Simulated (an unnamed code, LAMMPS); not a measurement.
# How settings change the result for Mg2+ TFSI- in gamma-butyrolactone at 330 K (110 atoms)

Aim: see how far forces, energy, pressure and gap of Mg2+ TFSI- in gamma-butyrolactone at 330 K (110 atoms) move when the settings change, and what each change costs. A setting counts as converged where the r.m.s. difference of forces stays under 1 % of the r.m.s. force.

Main program and level: unnamed code; Kohn-Sham DFT, PBE+D4, PAW (set soft_2), plane waves.

### Step 1. The structure

The cell holds 110 atoms: 4 N, 8 S, 24 O, 24 C, 24 F, 24 H and 2 Mg. Its edges and angles: a = 11.410 Å, b = 11.410 Å, c = 11.410 Å, α = 90.0°, β = 90.0°, γ = 90.0°. 4 gamma-butyrolactone, 2 Mg2+, 4 TFSI- placed at random, at 1.69 g/cm³; overlaps pushed apart, then 10 ps at 550 K with divalent ions of Li, Roberts, Chakravorty and Merz (J. Chem. Theory Comput. 9, 2733 (2013)); MMFF94 bonds, angles, torsions, charges and radii (Halgren, J. Comput. Chem. 17, 490 (1996)) in harmonic and 12-6 forms; charges of ions scaled by 0.8. Snapshot after 30 ps at 330 K and fixed volume.

Before any run, some limits are plain. The network of contacts between molecules at the start is that of the classical potential that made the cell, and needn't be the one that DFT or experiment would give. The density was typed from a rule of thumb and may lie off the real one at this temperature. The Brillouin zone is sampled at Γ only, in a cell whose shortest periodic width is 11 Å.

### Step 2. Making the structure

A classical potential supplies the starting structure, since it reaches far longer times than DFT.

This step: classical MD, divalent ions of Li, Roberts, Chakravorty and Merz (J. Chem. Theory Comput. 9, 2733 (2013)); MMFF94 bonds, angles, torsions, charges and radii (Halgren, J. Comput. Chem. 17, 490 (1996)) in harmonic and 12-6 forms; charges of ions scaled by 0.8 (LAMMPS 22 Jul 2025 - Update 4).

in.lmp

```
# Mg2+ TFSI- in gamma-butyrolactone
units real
atom_style full
boundary p p p
bond_style harmonic
angle_style harmonic
dihedral_style opls
improper_style harmonic
special_bonds lj 0 0 0.5 coul 0 0 0.75
read_data data.lmp
neigh_modify delay 0 every 1 check yes one 4000
comm_modify cutoff 12.0
timestep 0.5
thermo_style custom step time temp pe press density
thermo_modify norm yes
# push overlapping molecules apart
pair_style soft 2.6
pair_coeff * * 0.0
variable a equal ramp(1,60)
fix ad all adapt 1 pair soft a * * v_a
velocity all create 550 463149 mom yes dist gaussian
fix lim all nve/limit 0.03
fix lan all langevin 550 550 50 463150 zero yes
thermo 1000
run 3000 post no
unfix ad
pair_style lj/cut/coul/long 9.0
pair_modify mix arithmetic tail yes
pair_coeff 1 1 0.0721 3.5530   # N
pair_coeff 2 2 0.2681 3.4180   # S
pair_coeff 3 3 0.0763 3.0960   # O
pair_coeff 4 4 0.0678 3.3680   # C
pair_coeff 5 5 0.0801 2.5590   # F
pair_coeff 6 6 0.0763 2.9870   # O
# [... 22 lines left out ...]
compute msd all msd com yes
thermo 7500
fix md all nvt temp 330 330 100
run 30000 post no
print "== T330: mean square displacement over the hold $(c_msd[4]:%.2f) A^2"
unfix md
uncompute msd
write_dump all custom T330.dump id type xs ys zs modify sort id
```

Started as:

```console
$ lmp -in in.lmp -log none -nocite
```

Numbers of over 12 decimals in the logs are rounded to 6 here.

Output:

```text
LAMMPS (22 Jul 2025 - Update 4)
Reading data file ...
  orthogonal box = (0 0 0) to (11.4098 11.4098 11.4098)
  110 atoms
  orthogonal box = (0 0 0) to (11.4098 11.4098 11.4098)
  104 bonds
  188 angles
  208 dihedrals
  4 impropers
WARNING: Bond/angle/dihedral extent > half of periodic box length
   Step          Time           Temp          PotEng         Press         Density
         0   0              550            0.7503447     -14633.526      1.6920014
      1000   500            536.44507      1.9840531      5542.8309      1.6920014
      2000   1000           535.27104      1.8478573      11041.801      1.6920014
[... 45 lines left out ...]
WARNING: Bond/angle/dihedral extent > half of periodic box length
   Step          Time           Temp          PotEng         Press         Density
[... 2 lines left out ...]
     30000   29000          347.21577     -2.2670175      8760.8563      1.6920014
     37500   36500          339.70825     -2.3326719     -9682.5729      1.6920014
     45000   44000          319.52105     -2.1982697     -2720.0249      1.6920014
     47000   46000          379.78115     -2.2764168     -3656.8269      1.6920014
WARNING: Bond/angle/dihedral extent > half of periodic box length
== T330: mean square displacement over the hold 3.02 A^2
```

The input also reads data.lmp (atoms, bonds and types; not printed here).

### Step 3. Plane-wave single point

This run is the reference for what follows, at a cutoff of 420 eV.

input.yaml

```yaml
crystal:
  lattice:
    - [11.4098, 0.0, 0.0]
    - [0.0, 11.4098, 0.0]
    - [0.0, 0.0, 11.4098]
  atoms:
    - { symbol: "N", position: [0.81428, 0.62365, 0.16737] }
    - { symbol: S, position: [0.93011, 0.67543, 0.12589] }
    - { symbol: O, position: [0.00261, 0.59778, 0.05476] }
    - { symbol: O, position: [0.00644, 0.7283, 0.21562] }
    - { symbol: C, position: [0.89593, 0.7939, 0.03127] }
    - { symbol: F, position: [0.87565, 0.89501, 0.08301] }
    - { symbol: F, position: [0.79238, 0.76739, 0.97034] }
    - { symbol: F, position: [0.97532, 0.80738, 0.9454] }
    - { symbol: S, position: [0.76225, 0.7018, 0.26803] }
    - { symbol: O, position: [0.70994, 0.80878, 0.22767] }
    - { symbol: O, position: [0.84279, 0.71992, 0.36558] }
    - { symbol: C, position: [0.63455, 0.60476, 0.31339] }
    - { symbol: F, position: [0.6712, 0.49539, 0.34277] }
    - { symbol: F, position: [0.54947, 0.60631, 0.22485] }
    - { symbol: F, position: [0.5811, 0.64387, 0.41101] }
    - { symbol: "N", position: [0.34924, 0.84826, 0.20154] }
    - { symbol: S, position: [0.285, 0.81938, 0.31872] }
    - { symbol: O, position: [0.3028, 0.70111, 0.36823] }
    - { symbol: O, position: [0.16423, 0.85505, 0.32224] }
    - { symbol: C, position: [0.36326, 0.92324, 0.41628] }
    - { symbol: F, position: [0.47192, 0.93854, 0.37522] }
    - { symbol: F, position: [0.37193, 0.88576, 0.52889] }
    - { symbol: F, position: [0.31382, 0.03595, 0.42085] }
    - { symbol: S, position: [0.28235, 0.79677, 0.09461] }
    - { symbol: O, position: [0.19266, 0.87322, 0.05103] }
    - { symbol: O, position: [0.24467, 0.67217, 0.09624] }
    - { symbol: C, position: [0.40135, 0.80507, 0.98728] }
    - { symbol: F, position: [0.43301, 0.69407, 0.94156] }
    - { symbol: F, position: [0.50754, 0.84271, 0.03304] }
    - { symbol: F, position: [0.38065, 0.8762, 0.89804] }
    - { symbol: "N", position: [0.83544, 0.41182, 0.9476] }
    - { symbol: S, position: [0.94729, 0.34039, 0.91083] }
    - { symbol: O, position: [0.0512, 0.3899, 0.96455] }
    - { symbol: O, position: [0.95925, 0.31551, 0.7874] }
    - { symbol: C, position: [0.926, 0.20027, 0.9765] }
    - { symbol: F, position: [0.02715, 0.13883, 0.96697] }
    - { symbol: F, position: [0.84415, 0.13124, 0.91168] }
    - { symbol: F, position: [0.89958, 0.20874, 0.09517] }
    - { symbol: S, position: [0.7161, 0.36922, 0.89179] }
    - { symbol: O, position: [0.66025, 0.26972, 0.94833] }
    - { symbol: O, position: [0.70884, 0.37232, 0.76195] }
    - { symbol: C, position: [0.63414, 0.49758, 0.91907] }
    - { symbol: F, position: [0.68571, 0.59827, 0.87638] }
    - { symbol: F, position: [0.61153, 0.51048, 0.03734] }
    - { symbol: F, position: [0.52406, 0.49254, 0.87413] }
    - { symbol: "N", position: [0.10472, 0.5435, 0.64581] }
    - { symbol: S, position: [0.10161, 0.65003, 0.73493] }
    - { symbol: O, position: [0.12762, 0.61749, 0.85685] }
    - { symbol: O, position: [0.00487, 0.73527, 0.72617] }
    - { symbol: C, position: [0.2301, 0.72456, 0.67435] }
    - { symbol: F, position: [0.26317, 0.81677, 0.73936] }
    - { symbol: F, position: [0.21665, 0.77412, 0.5689] }
    - { symbol: F, position: [0.31552, 0.64436, 0.65939] }
    - { symbol: S, position: [0.02087, 0.56588, 0.53996] }
    - { symbol: O, position: [0.02137, 0.46732, 0.46159] }
    - { symbol: O, position: [0.04006, 0.68084, 0.48618] }
    - { symbol: C, position: [0.87161, 0.56591, 0.60503] }
    - { symbol: F, position: [0.82106, 0.66988, 0.60412] }
    - { symbol: F, position: [0.87036, 0.53372, 0.72384] }
    - { symbol: F, position: [0.79724, 0.48584, 0.5489] }
    - { symbol: O, position: [0.17957, 0.43953, 0.17012] }
    - { symbol: C, position: [0.2423, 0.4079, 0.25118] }
    - { symbol: C, position: [0.22106, 0.29971, 0.32056] }
    - { symbol: C, position: [0.33059, 0.28834, 0.38662] }
    - { symbol: C, position: [0.36722, 0.41763, 0.40103] }
    - { symbol: O, position: [0.33378, 0.4666, 0.29369] }
    - { symbol: H, position: [0.19931, 0.22073, 0.26804] }
    - { symbol: H, position: [0.14907, 0.30507, 0.3924] }
    - { symbol: H, position: [0.38645, 0.2447, 0.32204] }
    - { symbol: H, position: [0.32276, 0.23198, 0.46656] }
    - { symbol: H, position: [0.32275, 0.44965, 0.47629] }
    - { symbol: H, position: [0.46726, 0.41521, 0.40195] }
    - { symbol: O, position: [0.95628, 0.90099, 0.52078] }
    - { symbol: C, position: [0.87527, 0.92218, 0.58545] }
    - { symbol: C, position: [0.88022, 0.97727, 0.70072] }
    - { symbol: C, position: [0.76745, 0.93605, 0.74521] }
    - { symbol: C, position: [0.68704, 0.95856, 0.63995] }
    - { symbol: O, position: [0.76437, 0.91634, 0.54721] }
    [... 26 atom lines left out ...]
    - { symbol: H, position: [0.71598, 0.21091, 0.40191] }
    - { symbol: H, position: [0.73367, 0.26191, 0.24642] }
    - { symbol: H, position: [0.91907, 0.31548, 0.30109] }
    - { symbol: H, position: [0.89919, 0.26817, 0.44259] }
    - { symbol: Mg, position: [0.15612, 0.53788, 0.02501] }
    - { symbol: Mg, position: [0.001, 0.8125, 0.36965] }
kpoints:
  mp_grid: { grid: [1, 1, 1] }
hamiltonian:
  xc: pbe
  dispersion: d4
scf:
  occupations: { method: fixed }
output:
  forces: true
  stress: true
  populations: true
  dos:
    method: { smearing: { sigma: 0.1 } }
    de: 0.1
    projected: { site_lists: { C: [C], F: [F], H: [H], Mg: [Mg], "N": ["N"] } }
  eigenvalues: true
  write_density: true
  write_potential: true
  volumetric_format: npy
```

Started as:

```console
$ dft run input.yaml --threads 4 --pin off --max-ram 8192MiB --backend cpu --events-out ev --progress --plain --runs-dir out
```

Output:

```text
Engine: dft, aarch64-unknown-linux-gnu
Pseudopotentials: kind: paw
Pseudopotential: N, paw, valence charge 5, recommended cutoff 420 eV (normal), N.paw
Pseudopotential: S, paw, valence charge 6, recommended cutoff 420 eV (normal), S.paw
Pseudopotential: O, paw, valence charge 6, recommended cutoff 420 eV (normal), O.paw
Pseudopotential: C, paw, valence charge 4, recommended cutoff 420 eV (normal), C.paw
Pseudopotential: F, paw, valence charge 7, recommended cutoff 420 eV (normal), F.paw
Pseudopotential: H, paw, valence charge 1, recommended cutoff 420 eV (normal), H.paw
Pseudopotential: Mg, paw, valence charge 10, recommended cutoff 420 eV (normal), Mg.paw
[... 5 lines on functional and potentials left out ...]
Crystal: 110 atoms, lattice volume = 1485.368 Å³
Basis set: ecut = 420 eV, 28991 PW (Γ), exchange–correlation on 160×160×160 points (8 copies of the dense FFT grid, shifted against one another)
Bands: 370, of which v1, the nominal top of the filled ones, is band 260 counted from 1 (259 counted from 0)
Symmetry: 1 space group operations
Space group: P1 (ITA 1), of the structure as read, at distance tolerance 1.1e-4 Å
k-points: 1
[... 15 lines on functional and potentials left out ...]
Initial density: superposition of atomic densities (neutral atoms: chi_scale 0, normalization atom), corrected by the library's trained network
Initial wavefunctions: pseudopotential atomic-orbital guess
Functional: x = pbe(κ = 0.804, μ = 0.219515), c = pbe(β = 0.066725)
SCF iter   1: F=—  HF=-51997.276766 eV  |F-HF|=—  |Δ(HF+E_count)|=         —  Δρ=6.80e-3  dr2=7.58e-1  ethr=1.77e-3  ⟨swp⟩=4.0  Hψ=1388  notcnv=0  defer=106
preconditioner: auto → Resta (q_TF=auto, 2.290 Å⁻¹)  ε∞=2.6  [insulator: Δε(μ)=4.276 eV  Ē_g=16.728 eV  n_scr=304 (ndim 8)  ℏωp=21.3 eV  f_vac=0.328  ε∞_Penn≈2.6]
SCF iter   2: F=—  HF=-51997.053578 eV  |F-HF|=—  |Δ(HF+E_count)|=   2.23e-1  Δρ=3.39e-3  dr2=1.57e-1  ethr=1.46e-4  ⟨swp⟩=2.0  Hψ=647  notcnv=0  defer=107
SCF iter   3: F=—  HF=-51997.043276 eV  |F-HF|=—  |Δ(HF+E_count)|=   1.03e-2  Δρ=1.51e-3  dr2=4.76e-2  ethr=3.02e-5  ⟨swp⟩=2.0  Hψ=520  notcnv=0  defer=108
SCF iter   4: F=—  HF=-51997.035230 eV  |F-HF|=—  |Δ(HF+E_count)|=   8.05e-3  Δρ=6.45e-4  dr2=7.79e-3  ethr=9.16e-6  ⟨swp⟩=2.0  Hψ=488  notcnv=0  defer=108
SCF iter   5: F=—  HF=-51997.033547 eV  |F-HF|=—  |Δ(HF+E_count)|=   1.68e-3  Δρ=3.59e-4  dr2=2.05e-3  ethr=1.50e-6  ⟨swp⟩=2.0  Hψ=645  notcnv=0  defer=108
SCF iter   6: F=—  HF=-51997.033058 eV  |F-HF|=—  |Δ(HF+E_count)|=   4.89e-4  Δρ=1.06e-4  dr2=2.11e-4  ethr=3.93e-7  ⟨swp⟩=2.0  Hψ=488  notcnv=0  defer=106
SCF iter   7: F=—  HF=-51997.033005 eV  |F-HF|=—  |Δ(HF+E_count)|=   5.36e-5  Δρ=5.59e-5  dr2=4.55e-5  ethr=4.07e-8  ⟨swp⟩=2.0  Hψ=489  notcnv=0  defer=105
SCF iter   8: F=—  HF=-51997.033144 eV  |F-HF|=—  |Δ(HF+E_count)|=   1.39e-4  Δρ=2.04e-5  dr2=6.27e-6  ethr=8.74e-9  ⟨swp⟩=2.0  Hψ=492  notcnv=0  defer=104
SCF iter   9: F=—  HF=-51997.033144 eV  |F-HF|=—  |Δ(HF+E_count)|=   2.03e-7  Δρ=7.91e-6  dr2=1.00e-6  ethr=1.21e-9  ⟨swp⟩=2.0  Hψ=495  notcnv=0  defer=104
SCF iter  10: F=—  HF=-51997.033144 eV  |F-HF|=—  |Δ(HF+E_count)|=   4.55e-8  Δρ=4.09e-6  dr2=2.36e-7  ethr=1.92e-10  ⟨swp⟩=2.0  Hψ=515  notcnv=0  defer=104
SCF iter  11: F=-51997.033144 eV  HF=-51997.033144 eV  |F-HF|=9.76e-9  |Δ(HF+E_count)|=   4.35e-8  Δρ=1.03e-6  dr2=2.10e-8  ethr=1.92e-11  ⟨swp⟩=19.0  Hψ=3235  notcnv=0
SCF 1 converged in 11 iterations: F = -51997.033144 eV  dr2 = 2.10e-8
  greatest PAW one-centre occupation: 1.000 electrons in one spin orbital (limit 2), on the Mg atom at site 109 (counted from 0), in its partial waves of l = 0
WARN: The input density's exchange-correlation potential varies sharply where the density is thin. Do not read a vacuum level from v_tot or v_xc, or from such a field of the output density. On a cell that repeats whose density bears no net charge and no dipole along the vacuum's axis use v_es (v_loc + v_h of the components); [...]
SCF converged after 11 iterations
Free energy (F): -51997.033144 eV
Harris-Foulkes:  -51997.033144 eV  (|F-HF|=9.76e-9)
Internal energy: -51997.033144 eV  (E = F + TS)
E sigma→0 (E₀):  -51997.033144 eV
Fermi energy:    0.167975 eV
--- Per-component energies (eV) ---
  E_band       = -5301.328461
  E_kinetic    = 13290.219222
  E_local      = -64429.188011  (includes V_loc(G=0)·N_el)
  E_nonlocal   = 4182.291327
  E_hartree    = 25969.227489
  E_xc         = -6114.186150
  E_vxc        = -7481.689008  (∫ρ·V_xc dr)
  E_paw        = -16904.666980  (= ΣΔE_a)
  E_vpaw       = -2801.499191  (= ΣTr[D̂ρ^β])
  E_aug_tail   = 0.076003  (compensation charges beyond the density's cutoff)
  E_ewald      = -7982.831990
  E_disp       = -7.974052  (pairwise vdW)
  E_smearing   = -0.000000  (= −TS)
  E_closure    = 0.000000  (closes the sum)
  Σ components = -51997.033144   (vs F -51997.033144, Δ=0.00e0)
--- Forces (eV/Å), atoms counted from 1 ---
  atom   1  N     -0.22111511    -1.37846338    -0.34192678
  atom   2  S      4.07377483    -0.67819449     0.44760994
  atom   3  O     -2.13793511     0.16613250     0.19004972
  atom   4  O     -0.40844781     0.00804061    -0.52633813
  atom   5  C     -2.06338441     1.32274062    -3.81928815
  atom   6  F      0.51510110     0.35591958     0.49518595
  atom   7  F      0.80644952    -0.09192709     0.91560045
  atom   8  F      0.32449570     0.06864318     0.85504502
  atom   9  S     -1.79729182     1.46834225     1.42510475
  atom  10  O     -0.74314625     0.16540491    -0.32918428
  atom  11  O     -0.72630527    -0.98502000     0.66065041
  atom  12  C     -1.46581004    -0.52963672     0.28918157
  atom  13  F     -0.17085036     0.35768276    -1.16297814
  atom  14  F      1.83677968    -0.31254810     1.47720484
[...]
atom 109  Mg     0.20838269    -0.34695673    -0.28560182
  atom 110  Mg    -0.23729621    -0.22495399     0.67814500
  max |Σ_I F_I| component: 5.39e-5 eV/Å
--- Stress (GPa, compression-positive) ---
        2.964566      -0.982161      -0.291285
       -0.982161       1.443107       0.780381
       -0.291286       0.780381       1.507075
  P = ⅓ Tr σ = 1.9716 GPa (19.716 kbar)
--- Band table (eV) ---
  k-point 0: bands = ["-73.2377", "-73.1437", "-40.0100", "-40.0023", [... 354 levels ...], "10.5930", "10.6285", "10.6634", "10.7243", "10.7573", "10.8336", "10.8891", "10.9032", "10.9325", "10.9613", "10.9773", "11.0332"]
--- Löwdin populations: 110 sites ---
  site symbol       q [e]
     0      N      5.8225
     1      S      3.7583
     2      O      6.7963
[...]
109     Mg      8.3839
  spilling = 0.014585 (of n_electrons = 520.000000)
```

Elapsed: 20 s, on 4 threads of Arm Neoverse V2, shared host; peak memory 1.9 GiB; 78 s of CPU time.

In the SCF lines HF is the Harris–Foulkes energy and dr2 the Hartree energy of the density residual, in eV; the loop may stop once dr2 is under the threshold and the program's other checks hold. Hψ counts applications of the Hamiltonian.

The program notes that the exchange-correlation potential is rough where the density is thin.

Read from the output:

```yaml
free_energy: -51997.0331 eV
free_energy_per_atom: -472.7003 eV/atom
scf_cycles: 11
pressure: 1.972 GPa
r_m_s_force_component: 1.12 eV/Å
longest_force: 4.775 eV/Å
fermi_energy: 0.168 eV
spacing_of_highest_filled_and_lowest_empty_level: 4.06 eV
spilling_of_the_projection: 0.01459
```

The r.m.s. force component of 1.1 eV/Å and the pressure of 2.0 GPa set the scale for the differences below.

[end of part 1 of 5]

[Logs are printed without paths, hosts, clocks, repeated set-up lines and the standing remarks that a program may print on its own settings, such as how far it seeks lower states.]

[Hosts, paths, dates, database ids (printed as entryN), source tags and the programs' standing remarks are cut or masked in the printed files.]

[The MMFF94 radii named for the starting cell were scaled by 0.96; in molecules described by MMFF94, hydrogen bound to N, O or S took a small fixed 12-6 site in their place.]
